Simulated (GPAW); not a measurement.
# Calculated records

```
Li3OBr (Pm-3m): one start, several treatments of the self-energy
1.0
     3.94864    0.00000    0.00000
     0.00000    3.94864    0.00000
     0.00000    0.00000    3.94864
Li Br O
3 1 1
Direct
  0.50000 0.00000 0.00000
  0.00000 0.00000 0.50000
  0.00000 0.50000 0.00000
  0.50000 0.50000 0.50000
  0.00000 0.00000 0.00000
# method: DFT, LDA, plane waves, PAW (and 3 further levels or steps)
# program: GPAW 26.7.0
# settings of one run: cutoff 600 eV, GPAW PAW setups 1.2.1 data release, 4×4×4 k-mesh, nbands 405
# cost: 6 runs, 13 min in all on 4 MPI ranks of Arm Neoverse V2, shared host (the runs of this entry)
# notes: The cell and positions are those that the Materials Project relaxed with its own functionals (PBE, PBE+U or r2SCAN), kept fixed. Limits: no spin-orbit coupling. Bands and cutoff are finite, so the gap is not at the basis limit. The miss can reach some tenths of an eV and take either sign; the mesh is an error of its own. The program warns of a poor linear fit in the extrapolation of some level, so the extrapolated values are rough. The 4×4×4 mesh is coarse for this cell, which bears on the long-range parts of exchange and screening.
# G0W0, Godby-Needs plasmon pole: 6.261 eV
# one-shot HSE06: 6.154 eV
# G0W0, extrapolated in the cutoff: 6.558 eV
# one-shot Hartree-Fock: 13.909 eV
# G0W0, full frequency, Hilbert transform: 6.337 eV
# known limits: not at the basis limit; no spin-orbit coupling; coarse k mesh
```

[Paths, hosts, dates, memory and timing lines, banners, echoed tables and standing remarks are left out of the program output.]

[Logs are printed without paths, hosts, clocks, repeated set-up lines and the standing remarks that a program may print on its own settings, such as how far it seeks lower states.]

[Runs of the session that timed out or met a known fault of the program may be left out.]

[Hosts, paths, dates, database ids (printed as entryN), source tags and the programs' standing remarks are cut or masked in the printed files.]
